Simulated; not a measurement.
## Charge state +2 of V_N in AlN (F-43m)

Wanted: the geometry of V_N at charge +2 in AlN (F-43m), and the states that it brings. We take a cell of 54 host atoms with 1 N taken out.

Main program and level: unnamed code; plane-wave PAW DFT, r2SCAN; relaxation and single points of a defect supercell at fixed charge in a uniform background.

**1. Set-up**

The cell holds 53 atoms: 27 Al and 26 N. Its edges and angles: a = 9.408 Å, b = 9.408 Å, c = 9.408 Å, α = 60.0°, β = 60.0°, γ = 60.0°. It derives from AlN (space group F-43m). Nearest the centre at fractional (0.417, 0.417, 0.417): Al32 at 1.92 Å, Al28 at 1.92 Å, Al27 at 1.92 Å, Al44 at 1.92 Å, N24 at 3.14 Å, N29 at 3.14 Å, N22 at 3.14 Å, N31 at 3.14 Å. The cell carries charge +2.

Structure file:

```xyz
53
Lattice="0.0000 6.6525 6.6525 6.6525 0.0000 6.6525 6.6525 6.6525 0.0000" Properties=species:S:1:pos:R:3 pbc="T T T"
Al    0.0000    0.0000    0.0000
N     1.1088    1.1088    1.1088
Al    2.2175    2.2175    0.0000
N     3.3263    3.3263    1.1088
Al    4.4350    4.4350    0.0000
N     5.5438    5.5438    1.1088
Al    2.2175    0.0000    2.2175
N     3.3263    1.1088    3.3263
Al    4.4350    2.2175    2.2175
N     5.5438    3.3263    3.3263
Al    6.6525    4.4350    2.2175
N     7.7613    5.5438    3.3263
Al    4.4350    0.0000    4.4350
N     5.5438    1.1088    5.5438
Al    6.6525    2.2175    4.4350
N     7.7613    3.3263    5.5438
Al    8.8700    4.4350    4.4350
N     9.9788    5.5438    5.5438
Al    0.0000    2.2175    2.2175
N     1.1088    3.3263    3.3263
Al    2.2175    4.4350    2.2175
N     3.3263    5.5438    3.3263
Al    4.4350    6.6525    2.2175
N     5.5438    7.7613    3.3263
Al    2.2175    2.2175    4.4350
N     3.3263    3.3263    5.5438
Al    4.4350    4.4350    4.4350
Al    6.6525    6.6525    4.4350
N     7.7613    7.7613    5.5438
Al    4.4350    2.2175    6.6525
N     5.5438    3.3263    7.7613
Al    6.6525    4.4350    6.6525
N     7.7613    5.5438    7.7613
Al    8.8700    6.6525    6.6525
N     9.9788    7.7613    7.7613
Al    0.0000    4.4350    4.4350
N     1.1088    5.5438    5.5438
Al    2.2175    6.6525    4.4350
N     3.3263    7.7613    5.5438
Al    4.4350    8.8700    4.4350
N     5.5438    9.9788    5.5438
Al    2.2175    4.4350    6.6525
N     3.3263    5.5438    7.7613
Al    4.4350    6.6525    6.6525
N     5.5438    7.7613    7.7613
Al    6.6525    8.8700    6.6525
N     7.7613    9.9788    7.7613
Al    4.4350    4.4350    8.8700
N     5.5438    5.5438    9.9788
Al    6.6525    6.6525    8.8700
N     7.7613    7.7613    9.9788
Al    8.8700    8.8700    8.8700
N     9.9788    9.9788    9.9788
```

The host's dielectric constants go in as inputs: 4.64 for the electrons alone, 8.51 with the ions, computed on the host (DFPT, PBEsol, on the r2SCAN cell), and a cell off the functional's own equilibrium shifts the ionic part.

The relaxed host is scaled by +1.5 % along all axes; the dielectric constants are those of the unstrained host.

The cell's shortest repeat is 9.4 Å.

The run is spin-polarised, with the moment locked to 1 μB.

**2. Relaxing the atoms, r2SCAN**

Each atom starts 0.05 Å or so off its site in a random direction: a symmetric start keeps its symmetry, and would miss off-centre moves and Jahn–Teller distortions. Forces are taken at one point at (¼, ¼, ¼). The cell holds 2 electrons fewer than the neutral one, with a uniform background that keeps it neutral on the whole. The electron count is odd, so at least one spin is unpaired; this run locks the moment at 1 μB.

File qp2_M1.relax/input.yaml:

```yaml
crystal:
  lattice:
    - [0.0, 6.65250271, 6.65250271]
    - [6.65250271, 0.0, 6.65250271]
    - [6.65250271, 6.65250271, 0.0]
  atoms:
    - { symbol: Al, position: [0.0, 0.0, 0.0] }
    - { symbol: "N", position: [0.08333333, 0.08333333, 0.08333333] }
    - { symbol: Al, position: [0.0, 0.0, 0.33333333] }
    - { symbol: "N", position: [0.08333333, 0.08333333, 0.41666667] }
    - { symbol: Al, position: [0.0, 0.0, 0.66666667] }
    - { symbol: "N", position: [0.08333333, 0.08333333, 0.75] }
    - { symbol: Al, position: [0.0, 0.33333333, 0.0] }
    - { symbol: "N", position: [0.08333333, 0.41666667, 0.08333333] }
    - { symbol: Al, position: [0.0, 0.33333333, 0.33333333] }
    - { symbol: "N", position: [0.08333333, 0.41666667, 0.41666667] }
    - { symbol: Al, position: [0.0, 0.33333333, 0.66666667] }
    - { symbol: "N", position: [0.08333333, 0.41666667, 0.75] }
    - { symbol: Al, position: [0.0, 0.66666667, 0.0] }
    - { symbol: "N", position: [0.08333333, 0.75, 0.08333333] }
    - { symbol: Al, position: [0.0, 0.66666667, 0.33333333] }
    - { symbol: "N", position: [0.08333333, 0.75, 0.41666667] }
    - { symbol: Al, position: [0.0, 0.66666667, 0.66666667] }
    - { symbol: "N", position: [0.08333333, 0.75, 0.75] }
    - { symbol: Al, position: [0.33333333, 0.0, 0.0] }
    - { symbol: "N", position: [0.41666667, 0.08333333, 0.08333333] }
    - { symbol: Al, position: [0.33333333, 0.0, 0.33333333] }
    - { symbol: "N", position: [0.41666667, 0.08333333, 0.41666667] }
    - { symbol: Al, position: [0.33333333, 0.0, 0.66666667] }
    - { symbol: "N", position: [0.41666667, 0.08333333, 0.75] }
    - { symbol: Al, position: [0.33333333, 0.33333333, 0.0] }
    - { symbol: "N", position: [0.41666667, 0.41666667, 0.08333333] }
    - { symbol: Al, position: [0.33333333, 0.33333333, 0.33333333] }
    - { symbol: Al, position: [0.33333333, 0.33333333, 0.66666667] }
    - { symbol: "N", position: [0.41666667, 0.41666667, 0.75] }
    - { symbol: Al, position: [0.33333333, 0.66666667, 0.0] }
    - { symbol: "N", position: [0.41666667, 0.75, 0.08333333] }
    - { symbol: Al, position: [0.33333333, 0.66666667, 0.33333333] }
    - { symbol: "N", position: [0.41666667, 0.75, 0.41666667] }
    - { symbol: Al, position: [0.33333333, 0.66666667, 0.66666667] }
    - { symbol: "N", position: [0.41666667, 0.75, 0.75] }
    - { symbol: Al, position: [0.66666667, 0.0, 0.0] }
    - { symbol: "N", position: [0.75, 0.08333333, 0.08333333] }
    - { symbol: Al, position: [0.66666667, 0.0, 0.33333333] }
    - { symbol: "N", position: [0.75, 0.08333333, 0.41666667] }
    - { symbol: Al, position: [0.66666667, 0.0, 0.66666667] }
    - { symbol: "N", position: [0.75, 0.08333333, 0.75] }
    - { symbol: Al, position: [0.66666667, 0.33333333, 0.0] }
    - { symbol: "N", position: [0.75, 0.41666667, 0.08333333] }
    - { symbol: Al, position: [0.66666667, 0.33333333, 0.33333333] }
    - { symbol: "N", position: [0.75, 0.41666667, 0.41666667] }
    - { symbol: Al, position: [0.66666667, 0.33333333, 0.66666667] }
    - { symbol: "N", position: [0.75, 0.41666667, 0.75] }
    - { symbol: Al, position: [0.66666667, 0.66666667, 0.0] }
    - { symbol: "N", position: [0.75, 0.75, 0.08333333] }
    - { symbol: Al, position: [0.66666667, 0.66666667, 0.33333333] }
    - { symbol: "N", position: [0.75, 0.75, 0.41666667] }
    - { symbol: Al, position: [0.66666667, 0.66666667, 0.66666667] }
    - { symbol: "N", position: [0.75, 0.75, 0.75] }
  host:
    repeats: [3, 3, 3]
    atoms:
      - { symbol: Al, position: [0.0, 0.0, 0.0] }
      - { symbol: "N", position: [0.25, 0.25, 0.25] }
total_charge: 2
basis:
  ecutwfc: 500
  xc_grid: 2
hamiltonian:
  xc: r2scan
  pseudopotentials: { kind: paw, paw: { folder: soft_1 } }
kpoints:
  mp_grid: { grid: [1, 1, 1], shift: [0.25, 0.25, 0.25] }
magnetization:
  spin_polarized: true
  initial_magnetization: 1
  spin_locking: { lock_magnetization: hard }
scf:
  occupations: { method: fixed }
  max_iter: 80
output:
  forces: true
  charged_corrections:
    epsilon: 4.64
    static_epsilon: 8.51
    defect_position: [0.416667, 0.416667, 0.416667]
relax:
  f_tol: 0.02
  max_steps: 80
  random_displacement: { amplitude: 0.05, seed: 9172 }
checkpoint:
  write: "../qp2_M1.relax.run"
  compress: false
  write_wavefunctions: true
  write_every: 100000
```

Started as:

```
> dft run input.yaml --threads 4 --pin off --max-ram 7536MiB --backend cpu --events-out ev --progress --plain --runs-dir out
```

Numbers of over 12 decimals in the logs are rounded to 6 here.

Log:

```text
[... repeated set-up lines and file paths are left out, and long positions are rounded to six places ...]
Warning: This run holds its total moment fixed (magnetization.spin_locking.lock_magnetization: hard) and mixes its density by anderson or broyden (scf.mixing.algorithm, typed or taken by auto). [...]
Engine: dft, aarch64-unknown-linux-gnu
Pseudopotentials: kind: paw
Pseudopotential: Al, paw, valence charge 3, recommended cutoff 500 eV (meta_gga), soft_1/Al.paw
Pseudopotential: N, paw, valence charge 5, recommended cutoff 500 eV (meta_gga), soft_1/N.paw
Functional definition: r2SCAN
  parameter k0 = 0.174
  parameter k1 = 0.065
  parameter a1 = 4.9479
  exchange = r2scan_x(k0 = k0, k1 = k1, a1 = a1)
  correlation = r2scan_c
Crystal: 53 atoms, lattice volume = 588.824 Å³
Basis set: ecut = 500 eV, 15065 PW (Γ), exchange–correlation on 144×144×144 points (8 copies of the dense FFT grid, shifted against one another)
Bands: 158, of which v1, the nominal top of the filled ones, is band 105 counted from 1 (104 counted from 0)
Symmetry: 1 space group operations
k-points: 1
Non-local potential: Al, projectors of the file, l = 0: 2, l = 1: 2, l = 2: 1
Non-local potential: N, projectors of the file, l = 0: 2, l = 1: 2, l = 2: 1
PAW form: soft (Blöchl's): semilocal exchange-correlation on the pseudo side does not see the compensation charge
PAW frozen core: Al, regenerated for the run's functional (the file was generated under x = pbe(κ = 0.804, μ = 0.219515), c = pbe(β = 0.066725))
PAW frozen core: N, regenerated for the run's functional (the file was generated under x = pbe(κ = 0.804, μ = 0.219515), c = pbe(β = 0.066725))
PAW one-centre angular grid: Al, 302 points (default); XC on 160 Gauss nodes
PAW one-centre angular grid: N, 302 points (default); XC on 160 Gauss nodes
Initial density: superposition of atomic densities (chi_scale 0.1, normalization cell, long waves kept (reshape's long-wave potential 0.18 eV rms))
Starting moments: Σ|m| = 1 μB on 53 of 53 sites
Initial wavefunctions: pseudopotential atomic-orbital guess
Functional: x = r2scan, c = r2scan; τ floored in thin density (d = 2e-4 eV/Å³)
SCF iter   1: F=—  HF=-24722.145588 eV  |F-HF|=—  |Δ(HF+E_count)|=         —  Δρ=6.93e-2 (↑6.81e-2 ↓6.93e-2)  dr2=1.47e2  dr2_τ=3.61e0  dr2_m=5.85e-2  M=1.000 μB ∫|m|=1.010 μB  β_m=1.20  ethr=3.10e-3  ⟨swp⟩=5.0  Hψ=1018  notcnv=0  defer=98
preconditioner: auto → Resta (q_TF=auto, 2.296 Å⁻¹)  ε∞=3.3  [insulator: Δε(μ)=1.846 eV  Ē_g=14.673 eV  n_scr=112 (ndim 8)  ℏωp=22.1 eV  f_vac=0.000  ε∞_Penn≈3.3]
spin=Collinear: Resta preconditioning applied to the charge; magnetization (m = ρ↑ − ρ↓) channel mixes plain (no charge-response kernel on spin).
SCF iter   2: F=—  HF=-24692.267986 eV  |F-HF|=—  |Δ(HF+E_count)|=    2.99e1  Δρ=3.42e-2 (↑3.42e-2 ↓3.38e-2)  dr2=3.73e1  dr2_τ=3.28e-1  dr2_m=1.62e-3  M=1.000 μB ∫|m|=1.070 μB  β_m=1.20  ethr=3.10e-3  ⟨swp⟩=3.0  Hψ=555  notcnv=0  defer=102  κ⁻¹=1.0e0(r=1)
SCF iter   3: F=—  HF=-24687.916319 eV  |F-HF|=—  |Δ(HF+E_count)|=    4.35e0  Δρ=1.88e-2 (↑1.75e-2 ↓1.88e-2)  dr2=4.99e0  dr2_τ=5.37e-2  dr2_m=8.93e-2  M=1.000 μB ∫|m|=1.233 μB  β_m=1.20  ethr=3.10e-3  ⟨swp⟩=3.0  Hψ=502  notcnv=0  defer=100  κ⁻¹=7.4e-2(r=2)
SCF iter   4: F=—  HF=-24688.637723 eV  |F-HF|=—  |Δ(HF+E_count)|=   7.21e-1  Δρ=1.32e-2 (↑1.30e-2 ↓1.32e-2)  dr2=2.64e0  dr2_τ=2.71e-2  dr2_m=1.59e-3  M=1.000 μB ∫|m|=1.233 μB  β_m=1.20  ethr=2.39e-3  ⟨swp⟩=2.0  Hψ=417  notcnv=0  defer=100  κ⁻¹=7.3e-3(r=3)
SCF iter   5: F=—  HF=-24688.809435 eV  |F-HF|=—  |Δ(HF+E_count)|=   1.72e-1  Δρ=3.71e-3 (↑3.71e-3 ↓3.69e-3)  dr2=2.43e-1  dr2_τ=2.67e-3  dr2_m=4.82e-3  M=1.000 μB ∫|m|=1.291 μB  β_m=1.20  ethr=1.26e-3  ⟨swp⟩=2.5  Hψ=384  notcnv=0  defer=101  κ⁻¹=1.4e-3(r=4)
SCF iter   6: F=—  HF=-24688.849474 eV  |F-HF|=—  |Δ(HF+E_count)|=   4.00e-2  Δρ=1.55e-3 (↑1.55e-3 ↓1.42e-3)  dr2=4.43e-2  dr2_τ=7.20e-4  dr2_m=1.48e-3  M=1.000 μB ∫|m|=1.208 μB  β_m=1.20  ethr=1.16e-4  ⟨swp⟩=2.0  Hψ=493  notcnv=0  defer=103  κ⁻¹=1.0e-3(r=5)
SCF iter   7: F=—  HF=-24688.859178 eV  |F-HF|=—  |Δ(HF+E_count)|=   9.70e-3  Δρ=1.04e-3 (↑7.17e-4 ↓1.04e-3)  dr2=1.88e-2  dr2_τ=1.91e-4  dr2_m=6.97e-4  M=1.000 μB ∫|m|=1.187 μB  β_m=1.20  ethr=2.12e-5  ⟨swp⟩=2.0  Hψ=380  notcnv=0  defer=103  κ⁻¹=9.1e-5(r=6)
SCF iter   8: F=—  HF=-24688.859221 eV  |F-HF|=—  |Δ(HF+E_count)|=   4.28e-5  Δρ=5.54e-4 (↑5.54e-4 ↓5.32e-4)  dr2=5.72e-3  dr2_τ=8.84e-5  dr2_m=1.32e-4  M=1.000 μB ∫|m|=1.185 μB  β_m=1.20  ethr=8.99e-6  ⟨swp⟩=2.0  Hψ=304  notcnv=0  defer=103  κ⁻¹=8.9e-5(r=7)
SCF iter   9: F=—  HF=-24688.860137 eV  |F-HF|=—  |Δ(HF+E_count)|=   9.16e-4  Δρ=5.67e-4 (↑2.73e-4 ↓5.67e-4)  dr2=4.24e-3  dr2_τ=5.81e-5  dr2_m=3.29e-4  M=1.000 μB ∫|m|=1.185 μB  β_m=1.20  ethr=2.74e-6  ⟨swp⟩=2.0  Hψ=380  notcnv=0  defer=103  κ⁻¹=7.1e-6(r=8)
SCF iter  10: F=—  HF=-24688.860157 eV  |F-HF|=—  |Δ(HF+E_count)|=   2.02e-5  Δρ=1.94e-4 (↑1.71e-4 ↓1.94e-4)  dr2=5.15e-4  dr2_τ=8.55e-6  dr2_m=2.38e-5  M=1.000 μB ∫|m|=1.184 μB  β_m=1.20  ethr=2.03e-6  ⟨swp⟩=2.5  Hψ=397  notcnv=0  defer=103  κ⁻¹=9.9e-6(r=8)
[...]
relax step   6: F+E_penalty+E_count = -24691.44442285 eV  Δ(F+E_penalty+E_count) = +1.810e-3 eV  max|allowed force component| = 5.735e-2 eV/Å  Δτ_max = 0.0073 Å  (8 SCF iters, rejected (line search))
[...]
relax step   7: F+E_penalty+E_count = -24691.44663271 eV  Δ(F+E_penalty+E_count) = -4.003e-4 eV  max|allowed force component| = 4.321e-3 eV/Å  Δτ_max = 0.0024 Å  (7 SCF iters, accepted)
NSCF: frozen V_eff on 1 k-points
the band table was solved once a step of the walk had ended and its energy, with any forces and stress, was formed, with the checks that follow a solve (1884 applications of the Hamiltonian). They found nothing against the state; [...]
iter 1 solved again at ethr=1.37e-11 eV; its pass at ethr=3.10e-3 eV (dr2=2.86e-8 eV) is discarded
SCF iter   1: F=—  HF=-24691.446633 eV  |F-HF|=—  |Δ(HF+E_count)|=         —  Δρ=1.33e-6 (↑1.33e-6 ↓1.31e-6)  dr2=2.86e-8  dr2_τ=3.05e-10  dr2_m=1.57e-10  M=1.000 μB ∫|m|=1.088 μB  β_m=1.20  ethr=1.37e-11  ⟨swp⟩=1.0  Hψ=880  notcnv=0
SCF iter   2: F=-24691.446633 eV  HF=-24691.446633 eV  |F-HF|=1.20e-8  |Δ(HF+E_count)|=   1.05e-8  Δρ=9.84e-7 (↑9.82e-7 ↓9.84e-7)  dr2=1.62e-8  dr2_τ=1.45e-10  dr2_m=6.01e-12  M=1.000 μB ∫|m|=1.088 μB  ethr=1.37e-11  ⟨swp⟩=2.0  Hψ=533  notcnv=0
SCF 8 converged in 2 iterations: F = -24691.446633 eV  dr2 = 1.62e-8
NSCF: frozen V_eff on 1 k-points
the band table was solved once a step of the walk had ended and its energy, with any forces and stress, was formed, with the checks that follow a solve (1262 applications of the Hamiltonian). They found nothing against the state; [...]
SCF converged after 2 iterations
Stability not checked: this state was not tested for a lower state beside it, because the mixer in use, unlike msr1, does not test its closes by its own steps (another_mixer; see scf.mixing.algorithm and scf.lower_state_search)
Magnetization: 1.0000 μB (105.0000 up, 104.0000 down)
Absolute magnetization: 1.0915 μB (∫|ρ↑−ρ↓|, with the PAW one-centre terms)
Spin contamination: 0.0041 ħ² per cell (⟨S²⟩ above its minimum at these occupations)
Per-site moments (μB) at R_I (Å): [(-2.060713639042172e-6, 0.790563), (0.00126148, 0.788861), (0.00255713, 0.788903), [... 50 left out ...]
Free energy (F): -24691.446633 eV
Harris-Foulkes:  -24691.446633 eV  (|F-HF|=1.20e-8)
Internal energy: -24691.446633 eV  (E = F + TS)
E sigma→0 (E₀):  -24691.446633 eV
Fermi energy:    6.544339 (↑ 6.544339, ↓ 6.120017) eV
--- Per-component energies (eV) ---
  E_band       = 200.185879
  E_kinetic    = 4055.331323
  E_local      = -5924.968804  (includes V_loc(G=0)·N_el)
  E_nonlocal   = 1129.173045
  E_hartree    = 2229.403896
  E_xc         = -2503.692219
  E_vxc        = -3048.510019  (∫ρ·V_xc dr)
  E_paw        = -16195.252968  (= ΣΔE_a)
  E_vpaw       = -632.806212  (= ΣTr[D̂ρ^β])
  E_aug_tail   = 0.000249  (compensation charges beyond the density's cutoff)
  E_vtau       = 163.158108  (kinetic-family band-sum trace: ∫τ·v_τ [+ j·A + Jᵃ·Aᵃ] dr)
  E_ewald      = -7479.049551
  E_core_change = -2.391603  (= ΣΔE_core)
  E_smearing   = -0.000000  (= −TS)
  E_closure    = 0.000000  (closes the sum)
  E_deformation_potential = 32.521099  (in the stress; not in F)
  Σ components = -24691.446633   (vs F -24691.446633, Δ=0.00e0)
--- Forces (eV/Å), atoms counted from 1 ---
  atom   1  Al    -0.00069929     0.00223568     0.00225764
  atom   2  N      0.00061612     0.00000337     0.00091393
  [... 9 atoms left out ...]
  atom  12  N      0.00144253     0.00068531     0.00266650
  [... 3 atoms left out ...]
  atom  16  N      0.00291170    -0.00069338     0.00066238
  [... 7 atoms left out ...]
  atom  24  N      0.00154314     0.00000893     0.00085685
  [... 2 atoms left out ...]
  atom  27  Al    -0.00048211     0.00131068    -0.00207779
  atom  28  Al     0.00125153     0.00110250    -0.00420410
  [... 2 atoms left out ...]
  atom  31  N      0.00268612    -0.00235943     0.00168066
  atom  32  Al    -0.00059403     0.00064418    -0.00201714
  [... 6 atoms left out ...]
  atom  39  N     -0.00183694     0.00287032    -0.00258419
  [... 3 atoms left out ...]
  atom  43  N      0.00015850     0.00105717     0.00227217
  atom  44  Al     0.00130059    -0.00098398     0.00134883
  [... 9 atoms left out ...]
  max |Σ_I F_I| component: 1.65e-2 eV/Å
--- Charged-cell corrections in eV (Makov–Payne, q = +2.000 e, ε = 8.510) ---
  F (periodic)     = -24691.446633  (uncorrected; the corrections below are reported, never added to it)
  E_corr1          = +1.166174  (monopole, q²α_M/2εL)
  F Makov-Payne    = -24690.280458  (F + E_corr1; no measured alignment; for a localised charge, not one spread in a band: unchecked)
  no potential alignment in this run, which stands beside a crystal: run the host's input off dft write-host-input, and read the two finished runs by dft place-levels (neither reads a slab, a wire or a sheet, whose cell leaves a vacuum)
--- Band table (eV) ---
  k-point 0 ↑: bands = ["-9.2328", "-8.5749", "-8.2724", "-8.2723", [... 150 left out ...] "16.9322", "16.9416", "17.3721", "17.4615"]
  k-point 0 ↓: bands = ["-9.2156", "-8.5549", "-8.2490", "-8.2489", [... 150 left out ...] "16.9366", "16.9488", "17.4093", "17.4938"]
--- Relaxed structure (7 steps of the walk, 6 accepted, 0 SCFs on fresh bases) ---
  F+E_penalty+E_count = -24691.44663271 eV   max|allowed force component| = 4.321e-3 eV/Å
  atoms:
    - { symbol: Al, position: [-0.001267, -8.035342925915049e-5, -0.000805] }
    - { symbol: N, position: [0.082786, 0.083938, 0.083209] }
    [... 9 atoms left out ...]
    - { symbol: N, position: [0.082095, 0.417660, 0.749323] }
    [... 3 atoms left out ...]
    - { symbol: N, position: [0.082103, 0.750067, 0.416909] }
    [... 7 atoms left out ...]
    - { symbol: N, position: [0.416506, 0.083271, 0.749314] }
    [... 2 atoms left out ...]
    - { symbol: Al, position: [0.321483, 0.322726, 0.321898] }
    - { symbol: Al, position: [0.322025, 0.323201, 0.697835] }
    [... 2 atoms left out ...]
    - { symbol: N, position: [0.416518, 0.750088, 0.082473] }
    - { symbol: Al, position: [0.321987, 0.698736, 0.322354] }
    [... 6 atoms left out ...]
    - { symbol: N, position: [0.748910, 0.083275, 0.416911] }
    [... 3 atoms left out ...]
    - { symbol: N, position: [0.748915, 0.417670, 0.082493] }
    - { symbol: Al, position: [0.697530, 0.323149, 0.322390] }
    [... 9 atoms left out ...]
```

Elapsed: 2.2 min, on 4 threads of Arm Neoverse V1, shared host; peak memory 1.8 GiB.

Relaxation path:

```
step  energy less that of the first step (eV)  largest force component (eV/Å)
   1                                   0.0000                          1.5413
   2                                  -1.7041                          1.3869
   3                                  -2.3321                          0.7038
   4                                  -2.5757                          0.1554
   5                                  -2.5859                          0.0276
   6                                  -2.5841                          0.0573
   7                                  -2.5863                          0.0043
```

Relaxation step 6 was tried and not accepted.

The atoms that moved most (Å, from the sites as typed, ahead of the random displacement, the mean shift of all atoms taken out):

```
atom      dx      dy      dz  length
Al27  -0.147  -0.147  -0.147   0.255
Al32   0.140  -0.141   0.140   0.243
Al44  -0.141   0.140   0.140   0.243
Al28   0.139   0.140  -0.140   0.242
Al30   0.001  -0.021  -0.004   0.022
Al11  -0.004   0.001  -0.021   0.022
Al42  -0.021   0.001  -0.004   0.022
Al23   0.001  -0.004  -0.021   0.022
```

The largest force component ends at 0.0043 eV/Å, within the tolerance of 0.02 eV/Å. The energy fell by 2.59 eV, counted from the randomly displaced start.

The atoms nearest to the centre after the run:

```
atom  distance (Å)
Al44         2.158
Al28         2.160
Al32         2.167
Al27         2.181
 N39         3.131
 N45         3.132
 N24         3.133
 N29         3.135
 N43         3.135
 N22         3.135
 N33         3.138
 N12         3.139
 N26         3.139
 N31         3.140
 N10         3.141
 N16         3.142
```

(Part 1 of 2 ends here.)

[Logs are printed without paths, hosts, clocks, repeated set-up lines and the standing remarks that a program may print on its own settings, such as how far it seeks lower states.]

[Hosts, paths, dates, database ids (printed as entryN), source tags and the programs' standing remarks are cut or masked in the printed files.]

[A defect's name tells the site on which it was built; relaxed atoms can leave that site.]

[For some hosts the program warned that the k-mesh of the response run may be too coarse for force constants and the static dielectric constant; such warnings are not shown here.]
